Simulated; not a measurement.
# ZnS (F-43m): the host for defect calculations, part 2 of 2

Aim: the runs on the perfect crystal ZnS (F-43m) that a defect calculation needs first.

Plane-wave PAW DFT, LDA; relaxation of the host's cell and atoms (the session's first sound run).

So far. Step 3 (Dielectric tensors of the host): The electronic dielectric tensor is isotropic, 6.09. The static dielectric tensor is isotropic, 8.64.

**4. Primitive cell on a dense mesh**

A dense mesh gives the host's converged energy, against which the supercell's sampling is tested.

This step: plane-wave PAW DFT, LDA; single point of the host's primitive cell on a dense mesh.

Input file dense/input.yaml:

```yaml
crystal:
  lattice:
    - [0.0, 2.6483519298, 2.6483519298]
    - [2.6483519298, 0.0, 2.6483519298]
    - [2.6483519298, 2.6483519298, 0.0]
  atoms:
    - { symbol: Zn, position: [0.0, 0.0, 0.0] }
    - { symbol: S, position: [0.25, 0.25, 0.25] }
basis:
  ecutwfc: 420
  xc_grid: 2
hamiltonian:
  xc: lda
kpoints:
  mp_grid: { grid: [9, 9, 9] }
scf:
  occupations: { method: fermi_dirac, width: 0.01 }
  max_iter: 80
```

Started as:

```console
$ dft run input.yaml --threads 4 --pin off --max-ram 7536MiB --backend cpu --events-out ev --progress --plain --runs-dir out
```

Numbers of over 12 decimals in the logs are rounded to 6 here.

Output:

```text
[...]
Crystal: 2 atoms, lattice volume = 37.150 Å³
Basis set: ecut = 420 eV, 725 PW (Γ), exchange–correlation on 54×54×54 points (8 copies of the dense FFT grid, shifted against one another)
Bands: 13, of which v1, the nominal top of the filled ones, is band 9 counted from 1 (8 counted from 0)
Symmetry: 24 space group operations
[...]
k-points: 35 of 729 (time reversal used)
[...]
SCF iter   1: F=—  HF=-4117.445121 eV  |F-HF|=—  |Δ(HF+E_count)|=         —  Δρ=7.15e-3  dr2=1.69e-2  ethr=1.77e-3  ⟨swp⟩=6.2  Hψ=2868  notcnv=0
[...]
SCF iter   6: F=-4117.439297 eV  HF=-4117.439297 eV  |F-HF|=1.12e-8  |Δ(HF+E_count)|=   1.58e-7  Δρ=8.74e-6  dr2=1.30e-8  ethr=5.56e-10  ⟨swp⟩=2.4  Hψ=958  notcnv=0
SCF 1 converged in 6 iterations: F = -4117.439297 eV  dr2 = 1.30e-8
[...]
SCF converged after 6 iterations
Free energy (F): -4117.439297 eV
[...]
Internal energy: -4117.439297 eV  (E = F + TS)
E sigma→0 (E₀):  -4117.439297 eV
Fermi energy:    7.384759 eV
[...]
```

Wall time 0.98 s (4 threads of Arm Neoverse N1, shared host); peak memory 0.28 GiB.

**5. Self-consistent run**

This step: plane-wave PAW DFT, LDA; single point of the defect-free supercell, a test of its k-points.

System of this step: ZnS (F-43m). The cell holds 64 atoms: 32 Zn and 32 S. Its edges and angles: a = 10.593 Å, b = 10.593 Å, c = 10.593 Å, α = 90.0°, β = 90.0°, γ = 90.0°.

Input file pristine.sampling/input.yaml:

```yaml
crystal:
  lattice:
    - [10.5934077193, 0.0, 0.0]
    - [0.0, 0.0, -10.5934077193]
    - [0.0, 10.5934077193, 0.0]
  atoms:
    - { symbol: Zn, position: [0.0, 0.0, 0.0] }
    - { symbol: Zn, position: [0.0, 0.25, 0.25] }
    - { symbol: Zn, position: [0.25, 0.0, 0.25] }
    - { symbol: Zn, position: [0.25, 0.25, 0.0] }
    - { symbol: S, position: [0.125, 0.125, 0.375] }
    - { symbol: S, position: [0.125, 0.375, 0.125] }
    - { symbol: S, position: [0.375, 0.125, 0.125] }
    - { symbol: S, position: [0.375, 0.375, 0.375] }
    - { symbol: Zn, position: [0.0, 0.0, 0.5] }
    - { symbol: Zn, position: [0.0, 0.25, 0.75] }
    - { symbol: Zn, position: [0.25, 0.0, 0.75] }
    - { symbol: Zn, position: [0.25, 0.25, 0.5] }
    - { symbol: S, position: [0.125, 0.125, 0.875] }
    - { symbol: S, position: [0.125, 0.375, 0.625] }
    - { symbol: S, position: [0.375, 0.125, 0.625] }
    - { symbol: S, position: [0.375, 0.375, 0.875] }
    - { symbol: Zn, position: [0.0, 0.5, 0.0] }
    - { symbol: Zn, position: [0.0, 0.75, 0.25] }
    - { symbol: Zn, position: [0.25, 0.5, 0.25] }
    - { symbol: Zn, position: [0.25, 0.75, 0.0] }
    - { symbol: S, position: [0.125, 0.625, 0.375] }
    - { symbol: S, position: [0.125, 0.875, 0.125] }
    - { symbol: S, position: [0.375, 0.625, 0.125] }
    - { symbol: S, position: [0.375, 0.875, 0.375] }
    - { symbol: Zn, position: [0.0, 0.5, 0.5] }
    - { symbol: Zn, position: [0.0, 0.75, 0.75] }
    - { symbol: Zn, position: [0.25, 0.5, 0.75] }
    - { symbol: Zn, position: [0.25, 0.75, 0.5] }
    - { symbol: S, position: [0.125, 0.625, 0.875] }
    - { symbol: S, position: [0.125, 0.875, 0.625] }
    - { symbol: S, position: [0.375, 0.625, 0.625] }
    - { symbol: S, position: [0.375, 0.875, 0.875] }
    - { symbol: Zn, position: [0.5, 0.0, 0.0] }
    - { symbol: Zn, position: [0.5, 0.25, 0.25] }
    - { symbol: Zn, position: [0.75, 0.0, 0.25] }
    - { symbol: Zn, position: [0.75, 0.25, 0.0] }
    - { symbol: S, position: [0.625, 0.125, 0.375] }
    - { symbol: S, position: [0.625, 0.375, 0.125] }
    - { symbol: S, position: [0.875, 0.125, 0.125] }
    - { symbol: S, position: [0.875, 0.375, 0.375] }
    - { symbol: Zn, position: [0.5, 0.0, 0.5] }
    - { symbol: Zn, position: [0.5, 0.25, 0.75] }
    - { symbol: Zn, position: [0.75, 0.0, 0.75] }
    - { symbol: Zn, position: [0.75, 0.25, 0.5] }
    - { symbol: S, position: [0.625, 0.125, 0.875] }
    - { symbol: S, position: [0.625, 0.375, 0.625] }
    - { symbol: S, position: [0.875, 0.125, 0.625] }
    - { symbol: S, position: [0.875, 0.375, 0.875] }
    - { symbol: Zn, position: [0.5, 0.5, 0.0] }
    - { symbol: Zn, position: [0.5, 0.75, 0.25] }
    - { symbol: Zn, position: [0.75, 0.5, 0.25] }
    - { symbol: Zn, position: [0.75, 0.75, 0.0] }
    - { symbol: S, position: [0.625, 0.625, 0.375] }
    - { symbol: S, position: [0.625, 0.875, 0.125] }
    - { symbol: S, position: [0.875, 0.625, 0.125] }
    - { symbol: S, position: [0.875, 0.875, 0.375] }
    - { symbol: Zn, position: [0.5, 0.5, 0.5] }
    - { symbol: Zn, position: [0.5, 0.75, 0.75] }
    - { symbol: Zn, position: [0.75, 0.5, 0.75] }
    - { symbol: Zn, position: [0.75, 0.75, 0.5] }
    - { symbol: S, position: [0.625, 0.625, 0.875] }
    - { symbol: S, position: [0.625, 0.875, 0.625] }
    - { symbol: S, position: [0.875, 0.625, 0.625] }
    - { symbol: S, position: [0.875, 0.875, 0.875] }
basis:
  ecutwfc: 420
  xc_grid: 2
hamiltonian:
  xc: lda
kpoints:
  mp_grid: { grid: [1, 1, 1] }
scf:
  occupations: { method: fermi_dirac, width: 0.01 }
  max_iter: 80
```

Output:

```text
[...]
Crystal: 64 atoms, lattice volume = 1188.795 Å³
Basis set: ecut = 420 eV, 23127 PW (Γ), exchange–correlation on 144×144×144 points (8 copies of the dense FFT grid, shifted against one another)
Bands: 352, of which v1, the nominal top of the filled ones, is band 288 counted from 1 (287 counted from 0)
Symmetry: 768 space group operations
[...]
k-points: 1
[...]
SCF iter   1: F=—  HF=-131756.172867 eV  |F-HF|=—  |Δ(HF+E_count)|=         —  Δρ=6.19e-3  dr2=3.33e-1  ethr=1.77e-3  ⟨swp⟩=5.0  Hψ=1411  notcnv=0  defer=19
[...]
SCF iter   3: F=—  HF=-131756.066365 eV  |F-HF|=—  |Δ(HF+E_count)|=   1.96e-2  Δρ=1.96e-3  dr2=2.21e-2  ethr=1.52e-5  ⟨swp⟩=3.0  Hψ=595  notcnv=0  defer=37
automatic band count: iteration 3 solves 333 bands in place of 352: the levels show a gap, and the empty bands left out lie too high to hold charge; the band table lists the bands solved (type scf.n_extra_bands for more)
SCF iter   4: F=—  HF=-131756.054986 eV  |F-HF|=—  |Δ(HF+E_count)|=   1.14e-2  Δρ=3.25e-4  dr2=9.81e-4  ethr=3.84e-6  ⟨swp⟩=2.0  Hψ=560  notcnv=0  defer=37
[...]
SCF iter   7: F=-131756.055598 eV  HF=-131756.055598 eV  |F-HF|=3.04e-8  |Δ(HF+E_count)|=   9.15e-7  Δρ=3.17e-6  dr2=8.36e-8  ethr=1.74e-10  ⟨swp⟩=3.0  Hψ=644  notcnv=0
SCF 1 converged in 7 iterations: F = -131756.055598 eV  dr2 = 8.36e-8
[...]
SCF converged after 7 iterations
Free energy (F): -131756.055598 eV
[...]
Internal energy: -131756.055598 eV  (E = F + TS)
E sigma→0 (E₀):  -131756.055598 eV
Fermi energy:    7.406921 eV
[...]
```

Elapsed: 13 s, on 4 threads; peak memory 1.3 GiB.

Numbers from this step:

```
energy over dense mesh : 0.03128 eV/atom
```

**6. Results**

```yaml
primitive_cell_vectors_lengths: 3.745, 3.745, 3.745 Å
electronic_dielectric_constant: 6.09
static_dielectric_constant: 8.64
gap_on_the_k_mesh_of_the_response_run_pbesol: 2.23 eV
energy_an_atom_at_the_zone_centre_alone_less_that_on_the_dense_mesh: 0.031 eV
```

What this shows: Step 2: The cell shrank by 3.3 % in volume. The k-mesh can miss the band edges, so this gap is an upper bound at this level. All at zero temperature.

[Logs are printed without paths, hosts, clocks, repeated set-up lines and the standing remarks that a program may print on its own settings, such as how far it seeks lower states.]

[Hosts, paths, dates, database ids (printed as entryN), source tags and the programs' standing remarks are cut or masked in the printed files.]

[Runs of the host that timed out are not shown.]

[For some hosts the program warned that the k-mesh of the response run may be too coarse for force constants and the static dielectric constant; such warnings are not always shown.]

[The program warned that the k-mesh of a response run behind this text may be too coarse: force constants, and the static dielectric constant and all else formed from them, are not shown converged.]
